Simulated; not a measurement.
## C (Fd-3m): Cu_C, q = +1

How does the lattice of C (Fd-3m) respond to Cu_C at charge +1, and which states lie at the filling edge? The model is a cell of 128 host atoms with 1 C taken out and 1 Cu put in.

Main program and level: unnamed code; plane-wave PAW DFT, PBEsol; relaxation and single points of a defect supercell at fixed charge in a uniform background.

## (1) The starting structure

The cell holds 128 atoms: 127 C and 1 Cu. Its edges and angles: a = 10.052 Å, b = 10.052 Å, c = 10.052 Å, α = 60.0°, β = 60.0°, γ = 60.0°. It derives from C (space group Fd-3m). Nearest the centre at fractional (0.500, 0.500, 0.500): Cu85 at 0.00 Å, C86 at 1.54 Å, C54 at 1.54 Å, C78 at 1.54 Å, C84 at 1.54 Å, C53 at 2.51 Å, C55 at 2.51 Å, C83 at 2.51 Å. The cell carries charge +1.

Known beforehand: the electronic dielectric constant, 5.87, and the static one, 5.87, from a response run on this crystal (DFPT, PBEsol) at that run's own cell.

The cell's shortest repeat is 10.1 Å.

The total moment is held at 2 μB.

## (2) Geometry, PBEsol

Random displacements of about 0.05 Å break the site symmetry at the start, so that the relaxation can reach a distorted minimum if there is one. Forces are taken at one point at (¼, ¼, ¼). The cell holds 1 electron fewer than the neutral one, with a uniform background that keeps it neutral on the whole. The moment is locked at 2 μB to get this spin state; other moments, where tried, are runs of their own.

File qp1_M2.relax/input.yaml:

```yaml
crystal:
  lattice:
    - [0.0, 1.77688093, 1.77688093]
    - [1.77688093, 0.0, 1.77688093]
    - [1.77688093, 1.77688093, 0.0]
  atoms:
    - { symbol: C, position: [0.0, 0.0, 0.0] }
    - { symbol: C, position: [0.25, 0.25, 0.25] }
  supercell: [4, 4, 4]
  defects: [{ substitution: { at: 84, symbol: Cu } }]
total_charge: 1
basis:
  ecutwfc: 420
  xc_grid: 2
hamiltonian:
  xc: pbesol
  pseudopotentials: { kind: paw, paw: { folder: soft_1 }, xc_functional: pbe }
kpoints:
  mp_grid: { grid: [1, 1, 1], shift: [0.25, 0.25, 0.25] }
magnetization:
  spin_polarized: true
  initial_magnetization: 2
  spin_locking: { lock_magnetization: hard }
scf:
  occupations: { method: fixed }
  max_iter: 80
output:
  forces: true
  charged_corrections: { epsilon: 5.87, static_epsilon: 5.87 }
relax:
  f_tol: 0.02
  max_steps: 80
  random_displacement: { amplitude: 0.05, seed: 9251 }
checkpoint:
  write: "../qp1_M2.relax.run"
  compress: false
  write_wavefunctions: true
  write_every: 100000
```

Run with:

```sh
> dft run input.yaml --threads 4 --pin off --max-ram 15073MiB --backend cpu --events-out ev --progress --plain --runs-dir out
```

Numbers of over 12 decimals in the logs are rounded to 6 here.

What it wrote:

```text
[... repeated set-up lines and file paths are left out, and long positions are rounded to six places ...]
Engine: dft, aarch64-unknown-linux-gnu
Pseudopotentials: kind: paw
Pseudopotential: C, paw, valence charge 4, recommended cutoff 420 eV (normal), soft_1/C.paw
Pseudopotential: Cu, paw, valence charge 19, recommended cutoff 420 eV (normal), soft_1/Cu.paw
Functional definition: PBEsol
  exchange = pbesol_x
  correlation = pbesol_c
Crystal: 128 atoms, lattice volume = 718.100 Å³
Basis set: ecut = 420 eV, 14163 PW (Γ), exchange–correlation on 144×144×144 points (8 copies of the dense FFT grid, shifted against one another)
Bands: 392, of which v1, the nominal top of the filled ones, is band 263 counted from 1 (262 counted from 0)
Symmetry: 1 space group operations
k-points: 1
Non-local potential: C, projectors of the file, l = 0: 2, l = 1: 2, l = 2: 1
Non-local potential: Cu, projectors of the file, l = 0: 3, l = 1: 2, l = 2: 3, l = 3: 1
PAW form: soft (Blöchl's): semilocal exchange-correlation on the pseudo side does not see the compensation charge
PAW frozen core: C, regenerated for the run's functional, and the local potential with it (the file was generated under x = pbe(κ = 0.804, μ = 0.219515), c = pbe(β = 0.066725))
PAW frozen core: Cu, regenerated for the run's functional, and the local potential with it (the file was generated under x = pbe(κ = 0.804, μ = 0.219515), c = pbe(β = 0.066725))
PAW one-centre angular grid: C, 110 points (default); XC on 64 Gauss nodes
PAW one-centre angular grid: Cu, 590 points (default); XC on 64 Gauss nodes
Initial density: superposition of atomic densities (chi_scale 0.1, normalization cell, long waves kept (reshape's long-wave potential 0.34 eV rms))
Starting moments: Σ|m| = 2 μB on 128 of 128 sites
Initial wavefunctions: pseudopotential atomic-orbital guess
Functional: x = pbesol(κ = 0.804, μ = 0.123457), c = pbesol(β = 0.046)
SCF iter   1: F=—  HF=-37943.864598 eV  |F-HF|=—  |Δ(HF+E_count)|=         —  Δρ=7.18e-2 (↑7.18e-2 ↓6.97e-2)  dr2=1.15e2  dr2_m=2.17e-1  M=2.000 μB ∫|m|=2.001 μB  β_m=0.30  ethr=3.10e-3  ⟨swp⟩=5.0  Hψ=2638  notcnv=0  defer=246
preconditioner: auto → Resta (q_TF=auto, 2.590 Å⁻¹)  ε∞=4.4  [insulator: Δε(μ)=0.141 eV  Ē_g=17.184 eV  n_scr=180 (ndim 8)  ℏωp=31.5 eV  f_vac=0.000  ε∞_Penn≈4.4]
spin=Collinear: Resta preconditioning applied to the charge; magnetization (m = ρ↑ − ρ↓) channel mixes plain (no charge-response kernel on spin).
SCF iter   2: F=—  HF=-37924.531955 eV  |F-HF|=—  |Δ(HF+E_count)|=    1.93e1  Δρ=5.27e-2 (↑5.15e-2 ↓5.27e-2)  dr2=5.46e1  dr2_m=3.30e-1  M=2.000 μB ∫|m|=2.008 μB  β_m=0.63  ethr=3.10e-3  ⟨swp⟩=4.0  Hψ=1330  notcnv=0  defer=250
SCF iter   3: F=—  HF=-37915.957265 eV  |F-HF|=—  |Δ(HF+E_count)|=    8.57e0  Δρ=5.14e-2 (↑3.64e-2 ↓5.14e-2)  dr2=6.82e1  dr2_m=4.71e-1  M=2.000 μB ∫|m|=2.017 μB  β_m=0.47  ethr=3.10e-3  ⟨swp⟩=4.0  Hψ=2156  notcnv=0  defer=249
SCF iter   4: F=—  HF=-37903.895333 eV  |F-HF|=—  |Δ(HF+E_count)|=    1.21e1  Δρ=5.54e-3 (↑4.54e-3 ↓5.54e-3)  dr2=4.08e-1  dr2_m=1.21e-2  M=2.000 μB ∫|m|=2.049 μB  β_m=0.51  ethr=3.10e-3  ⟨swp⟩=5.0  Hψ=1765  notcnv=0  defer=249
SCF iter   5: F=—  HF=-37903.975727 eV  |F-HF|=—  |Δ(HF+E_count)|=   8.04e-2  Δρ=2.49e-3 (↑2.49e-3 ↓2.38e-3)  dr2=7.81e-2  dr2_m=1.98e-3  M=2.000 μB ∫|m|=2.057 μB  β_m=0.70  ethr=7.77e-5  ⟨swp⟩=2.0  Hψ=1007  notcnv=0  defer=253
SCF iter   6: F=—  HF=-37904.032878 eV  |F-HF|=—  |Δ(HF+E_count)|=   5.72e-2  Δρ=2.06e-3 (↑1.82e-3 ↓2.06e-3)  dr2=6.98e-2  dr2_m=3.13e-3  M=2.000 μB ∫|m|=2.057 μB  β_m=0.61  ethr=1.49e-5  ⟨swp⟩=3.0  Hψ=1071  notcnv=0  defer=254
SCF iter   7: F=—  HF=-37904.029649 eV  |F-HF|=—  |Δ(HF+E_count)|=   3.23e-3  Δρ=4.36e-4 (↑4.36e-4 ↓3.79e-4)  dr2=3.62e-3  dr2_m=1.75e-4  M=2.000 μB ∫|m|=2.063 μB  β_m=0.55  ethr=1.33e-5  ⟨swp⟩=3.0  Hψ=1069  notcnv=0  defer=254
SCF iter   8: F=—  HF=-37904.029134 eV  |F-HF|=—  |Δ(HF+E_count)|=   5.15e-4  Δρ=2.77e-4 (↑2.44e-4 ↓2.77e-4)  dr2=9.89e-4  dr2_m=2.08e-5  M=2.000 μB ∫|m|=2.063 μB  β_m=0.63  ethr=6.88e-7  ⟨swp⟩=2.0  Hψ=1192  notcnv=0  defer=254
SCF iter   9: F=—  HF=-37904.029285 eV  |F-HF|=—  |Δ(HF+E_count)|=   1.51e-4  Δρ=1.45e-4 (↑1.12e-4 ↓1.45e-4)  dr2=3.14e-4  dr2_m=7.53e-6  M=2.000 μB ∫|m|=2.063 μB  β_m=0.78  ethr=1.88e-7  ⟨swp⟩=2.0  Hψ=1067  notcnv=0  defer=254
SCF iter  10: F=—  HF=-37904.029276 eV  |F-HF|=—  |Δ(HF+E_count)|=   8.94e-6  Δρ=4.88e-5 (↑4.88e-5 ↓4.75e-5)  dr2=5.62e-5  dr2_m=1.17e-6  M=2.000 μB ∫|m|=2.063 μB  β_m=0.63  ethr=5.96e-8  ⟨swp⟩=2.0  Hψ=901  notcnv=0  defer=254
SCF iter  11: F=-37904.029264 eV  HF=-37904.029265 eV  |F-HF|=6.01e-7  |Δ(HF+E_count)|=   1.15e-5  Δρ=1.35e-5 (↑1.35e-5 ↓1.27e-5)  dr2=2.67e-6  dr2_m=1.16e-7  M=2.000 μB ∫|m|=2.063 μB  ethr=1.90e-9  ⟨swp⟩=2.0  Hψ=2148  notcnv=0
SCF 1 converged in 11 iterations: F = -37904.029264 eV  dr2 = 2.67e-6
  greatest PAW one-centre occupation: 1.005 electrons in one spin orbital (limit 2), on the Cu atom at site 84 (counted from 0), in its partial waves of l = 2
relax step   1: F+E_penalty+E_count = -37904.02926408 eV  Δ(F+E_penalty+E_count) = +0.000e0 eV  max|allowed force component| = 1.274e1 eV/Å  Δτ_max = 0.0000 Å  (11 SCF iters, dr2 threshold 1.00e-5 eV, accepted)
[... the SCF cycles and remarks between the steps are left out from here to the last step ...]
relax step   2: F+E_penalty+E_count = -37914.13303851 eV  Δ(F+E_penalty+E_count) = -1.010e1 eV  max|allowed force component| = 6.401e0 eV/Å  Δτ_max = 0.1199 Å  (7 SCF iters, dr2 threshold 1.00e-4 eV, accepted)
relax step   3: F+E_penalty+E_count = -37917.30152118 eV  Δ(F+E_penalty+E_count) = -3.168e0 eV  max|allowed force component| = 7.833e-1 eV/Å  Δτ_max = 0.1647 Å  (9 SCF iters, dr2 threshold 1.00e-4 eV, accepted)
relax step   4: F+E_penalty+E_count = -37917.21312249 eV  Δ(F+E_penalty+E_count) = +8.840e-2 eV  max|allowed force component| = 1.162e0 eV/Å  Δτ_max = 0.1178 Å  (8 SCF iters, dr2 threshold 3.83e-5 eV, rejected (line search))
relax step   5: F+E_penalty+E_count = -37917.35656553 eV  Δ(F+E_penalty+E_count) = -5.504e-2 eV  max|allowed force component| = 1.373e-1 eV/Å  Δτ_max = 0.0360 Å  (11 SCF iters, accepted)
relax step   6: F+E_penalty+E_count = -37917.36279092 eV  Δ(F+E_penalty+E_count) = -6.225e-3 eV  max|allowed force component| = 7.130e-2 eV/Å  Δτ_max = 0.0122 Å  (8 SCF iters, dr2 threshold 1.18e-6 eV, accepted)
relax step   7: F+E_penalty+E_count = -37917.36333772 eV  Δ(F+E_penalty+E_count) = -5.468e-4 eV  max|allowed force component| = 4.601e-2 eV/Å  Δτ_max = 0.0023 Å  (8 SCF iters, accepted)
relax step   8: F+E_penalty+E_count = -37917.36351667 eV  Δ(F+E_penalty+E_count) = -1.789e-4 eV  max|allowed force component| = 2.846e-2 eV/Å  Δτ_max = 0.0022 Å  (8 SCF iters, dr2 threshold 5.71e-7 eV, accepted)
SCF iter   1: F=—  HF=-37917.364505 eV  |F-HF|=—  |Δ(HF+E_count)|=         —  Δρ=3.81e-4 (↑3.81e-4 ↓1.04e-4)  dr2=1.83e-3  dr2_m=2.34e-4  M=2.000 μB ∫|m|=2.123 μB  β_m=0.30  ethr=3.19e-6  ⟨swp⟩=4.5  Hψ=961  notcnv=0  defer=254
SCF iter   2: F=—  HF=-37917.364331 eV  |F-HF|=—  |Δ(HF+E_count)|=   1.74e-4  Δρ=9.41e-5 (↑9.41e-5 ↓8.46e-5)  dr2=5.98e-5  dr2_m=2.57e-5  M=2.000 μB ∫|m|=2.123 μB  β_m=0.33  ethr=3.48e-7  ⟨swp⟩=2.0  Hψ=906  notcnv=0  defer=243
SCF iter   3: F=—  HF=-37917.363635 eV  |F-HF|=—  |Δ(HF+E_count)|=   6.96e-4  Δρ=7.60e-5 (↑7.60e-5 ↓5.43e-5)  dr2=3.20e-5  dr2_m=1.56e-5  M=2.000 μB ∫|m|=2.123 μB  β_m=0.57  ethr=1.14e-8  ⟨swp⟩=2.0  Hψ=810  notcnv=0  defer=242
SCF iter   4: F=—  HF=-37917.363642 eV  |F-HF|=—  |Δ(HF+E_count)|=   6.31e-6  Δρ=2.41e-5 (↑1.96e-5 ↓2.41e-5)  dr2=6.37e-6  dr2_m=9.30e-7  M=2.000 μB ∫|m|=2.123 μB  β_m=0.50  ethr=6.09e-9  ⟨swp⟩=2.5  Hψ=1069  notcnv=0  defer=242
SCF iter   5: F=—  HF=-37917.363641 eV  |F-HF|=—  |Δ(HF+E_count)|=   3.74e-7  Δρ=1.23e-5 (↑1.23e-5 ↓1.23e-5)  dr2=1.41e-6  dr2_m=5.19e-7  M=2.000 μB ∫|m|=2.123 μB  β_m=0.54  ethr=1.21e-9  ⟨swp⟩=3.0  Hψ=1079  notcnv=0  defer=242
SCF iter   6: F=—  HF=-37917.363641 eV  |F-HF|=—  |Δ(HF+E_count)|=   2.90e-7  Δρ=9.80e-6 (↑9.80e-6 ↓3.54e-6)  dr2=6.54e-7  dr2_m=2.48e-7  M=2.000 μB ∫|m|=2.123 μB  β_m=0.70  ethr=2.67e-10  ⟨swp⟩=2.5  Hψ=1118  notcnv=0  defer=242
iter 7 did not close the SCF: its close was put off for a magnetic moment that had not settled (scf_convergence_deferred on its scf_iter line)
SCF iter   7: F=-37917.363641 eV  HF=-37917.363642 eV  |F-HF|=6.71e-8  |Δ(HF+E_count)|=   1.01e-7  Δρ=2.64e-6 (↑2.64e-6 ↓7.98e-7)  dr2=8.72e-8  dr2_m=1.30e-8  M=2.000 μB ∫|m|=2.123 μB  β_m=0.72  ethr=1.90e-11  ⟨swp⟩=2.5  Hψ=2198  notcnv=0
SCF iter   8: F=-37917.363642 eV  HF=-37917.363642 eV  |F-HF|=1.35e-9  |Δ(HF+E_count)|=   5.13e-9  Δρ=4.26e-7 (↑4.26e-7 ↓3.05e-7)  dr2=2.20e-9  dr2_m=4.76e-10  M=2.000 μB ∫|m|=2.123 μB  ethr=1.66e-11  ⟨swp⟩=2.0  Hψ=1708  notcnv=0
SCF 9 converged in 8 iterations: F = -37917.363642 eV  dr2 = 2.20e-9
relax step   9: F+E_penalty+E_count = -37917.36364152 eV  Δ(F+E_penalty+E_count) = -1.249e-4 eV  max|allowed force component| = 1.260e-2 eV/Å  Δτ_max = 0.0027 Å  (8 SCF iters, accepted)
NSCF: frozen V_eff on 1 k-points
the band table was solved once a step of the walk had ended and its energy, with any forces and stress, was formed, with the checks that follow a solve (3577 applications of the Hamiltonian). They found nothing against the state; [...]
SCF converged after 8 iterations
Stability checked in part: among states of this total moment the steps that led to this state did not find it unstable. No probe was made; neither looks for a lower state of another moment (fixed_total_moment; see scf.lower_state_search)
Magnetization: 2.0000 μB (264.0000 up, 262.0000 down)
Absolute magnetization: 2.1270 μB (∫|ρ↑−ρ↓|, with the PAW one-centre terms)
Spin contamination: 0.0052 ħ² per cell (⟨S²⟩ above its minimum at these occupations)
Per-site moments (μB) at R_I (Å): [(-9.408375666646836e-5, 0.634148), (0.00061165, 0.634135), (-7.697897232155551e-5, 0.633585), [... 125 left out ...]
Free energy (F): -37917.363642 eV
Harris-Foulkes:  -37917.363642 eV  (|F-HF|=1.35e-9)
Internal energy: -37917.363642 eV  (E = F + TS)
E sigma→0 (E₀):  -37917.363642 eV
Fermi energy:    14.624106 (↑ 14.624106, ↓ 13.311829) eV
--- Per-component energies (eV) ---
  E_band       = 1896.272964
  E_kinetic    = 11710.347499
  E_local      = -13345.833848  (includes V_loc(G=0)·N_el)
  E_nonlocal   = 3805.449930
  E_hartree    = 4504.551086
  E_xc         = -6093.408131
  E_vxc        = -7552.992141  (∫ρ·V_xc dr)
  E_paw        = -13980.010199  (= ΣΔE_a)
  E_vpaw       = -1729.803125  (= ΣTr[D̂ρ^β])
  E_aug_tail   = 0.003553  (compensation charges beyond the density's cutoff)
  E_ewald      = -24521.349496
  E_core_change = 2.885964  (= ΣΔE_core)
  E_smearing   = -0.000000  (= −TS)
  E_closure    = 0.000000  (closes the sum)
  E_deformation_potential = 22.004275  (in the stress; not in F)
  Σ components = -37917.363642   (vs F -37917.363642, Δ=0.00e0)
--- Forces (eV/Å), atoms counted from 1 ---
  atom   1  C     -0.00010080    -0.00023931    -0.00029554
  atom   2  C      0.00002563    -0.00004164    -0.00099462
  [... 50 atoms left out ...]
  atom  53  C      0.00105148     0.00295472     0.00388531
  atom  54  C     -0.00323752    -0.00594699    -0.00591121
  atom  55  C     -0.00458447     0.00444315     0.00584029
  [... 5 atoms left out ...]
  atom  61  C     -0.00236686     0.00434056     0.00505419
  [... 16 atoms left out ...]
  atom  78  C      0.00827225     0.01260236    -0.00855871
  atom  79  C     -0.00477609    -0.00243068    -0.00035056
  [... 4 atoms left out ...]
  atom  84  C      0.00397764    -0.00963299    -0.00490174
  atom  85  Cu    -0.00235097     0.00303597     0.01043376
  atom  86  C      0.00369155     0.00522482    -0.00335921
  atom  87  C     -0.00188431    -0.00314929    -0.00120944
  [... 41 atoms left out ...]
  max |Σ_I F_I| component: 2.41e-5 eV/Å
--- Charged-cell corrections in eV (Makov–Payne, q = +1.000 e, ε = 5.870) ---
  F (periodic)     = -37917.363642  (uncorrected; the corrections below are reported, never added to it)
  E_corr1          = +0.395605  (monopole, q²α_M/2εL)
  F Makov-Payne    = -37916.968037  (F + E_corr1; no measured alignment; for a localised charge, not one spread in a band: unchecked)
  no potential alignment in this run, which stands beside a crystal: run the host's input off dft write-host-input, and read the two finished runs by dft place-levels (neither reads a slab, a wire or a sheet, whose cell leaves a vacuum)
--- Band table (eV) ---
  k-point 0 ↑: bands = ["-100.3086", "-57.9031", "-57.8462", "-57.7755", [... 384 left out ...] "24.6476", "24.6617", "24.6806", "24.6955"]
  k-point 0 ↓: bands = ["-99.9690", "-57.6745", "-57.5101", "-57.3398", [... 384 left out ...] "24.6677", "24.6811", "24.7082", "24.7178"]
--- Relaxed structure (9 steps of the walk, 8 accepted, 0 SCFs on fresh bases) ---
  F+E_penalty+E_count = -37917.36364152 eV   max|allowed force component| = 1.260e-2 eV/Å
  atoms:
    - { symbol: C, position: [-0.000536, 0.000371, -0.000419] }
    - { symbol: C, position: [0.062040, 0.062942, 0.061988] }
    [... 50 atoms left out ...]
    - { symbol: C, position: [0.245428, 0.501579, 0.499695] }
    - { symbol: C, position: [0.280714, 0.575943, 0.569364] }
    - { symbol: C, position: [0.247435, 0.501149, 0.751200] }
    [... 5 atoms left out ...]
    - { symbol: C, position: [0.244273, 0.754583, 0.500102] }
    [... 16 atoms left out ...]
    - { symbol: C, position: [0.575052, 0.281809, 0.569125] }
    - { symbol: C, position: [0.500188, 0.248561, 0.751062] }
    [... 4 atoms left out ...]
    - { symbol: C, position: [0.569920, 0.570598, 0.285368] }
    - { symbol: Cu, position: [0.497443, 0.498585, 0.505464] }
    - { symbol: C, position: [0.572644, 0.573538, 0.572779] }
    - { symbol: C, position: [0.500225, 0.501164, 0.752932] }
    [... 41 atoms left out ...]
```

Elapsed: 6.2 min, on 4 threads of Arm Neoverse V1, shared host; peak memory 3.4 GiB.

Relaxation path:

| step | energy less that of the first step (eV) | largest force component (eV/Å) |
| --- | --- | --- |
| 1 | 0.0000 | 12.7387 |
| 2 | -10.1038 | 6.4008 |
| 3 | -13.2723 | 0.7833 |
| 4 | -13.1839 | 1.1618 |
| 5 | -13.3273 | 0.1373 |
| 6 | -13.3335 | 0.0713 |
| 7 | -13.3341 | 0.0460 |
| 8 | -13.3343 | 0.0285 |
| 9 | -13.3344 | 0.0126 |

Relaxation step 4 was tried and not accepted.

The atoms that moved most (Å, from the sites as typed, ahead of the random displacement, the mean shift of all atoms taken out):

| atom | dx | dy | dz | length |
| --- | --- | --- | --- | --- |
| C86 | 0.151 | 0.151 | 0.152 | 0.262 |
| C54 | 0.144 | -0.171 | -0.129 | 0.258 |
| C78 | -0.172 | 0.142 | -0.128 | 0.257 |
| C84 | -0.136 | -0.134 | 0.111 | 0.221 |
| C61 | 0.033 | -0.034 | -0.007 | 0.048 |
| C109 | -0.034 | 0.032 | -0.007 | 0.047 |
| Cu85 | 0.028 | 0.026 | -0.027 | 0.047 |
| C87 | 0.028 | 0.028 | 0.011 | 0.042 |

The largest force component ends at 0.0126 eV/Å, within the tolerance of 0.02 eV/Å. The energy fell by 13.33 eV, counted from the randomly displaced start.

Neighbours of Cu85 at the end:

| atom | distance (Å) |
| --- | --- |
| C54 | 1.780 |
| C78 | 1.781 |
| C86 | 1.785 |
| C84 | 1.806 |
| C79 | 2.491 |
| C55 | 2.492 |
| C87 | 2.515 |
| C93 | 2.547 |
| C53 | 2.548 |
| C77 | 2.549 |
| C117 | 2.549 |
| C91 | 2.557 |
| C115 | 2.559 |
| C61 | 2.559 |
| C109 | 2.561 |
| C83 | 2.579 |

(Part 1 of 2 ends here.)

[Logs are printed without paths, hosts, clocks, repeated set-up lines and the standing remarks that a program may print on its own settings, such as how far it seeks lower states.]

[Hosts, paths, dates, database ids (printed as entryN), source tags and the programs' standing remarks are cut or masked in the printed files.]

[A defect's name tells the site on which it was built; relaxed atoms can leave that site.]

[For some hosts the program warned that the k-mesh of the response run may be too coarse for force constants and the static dielectric constant; such warnings are not shown here.]
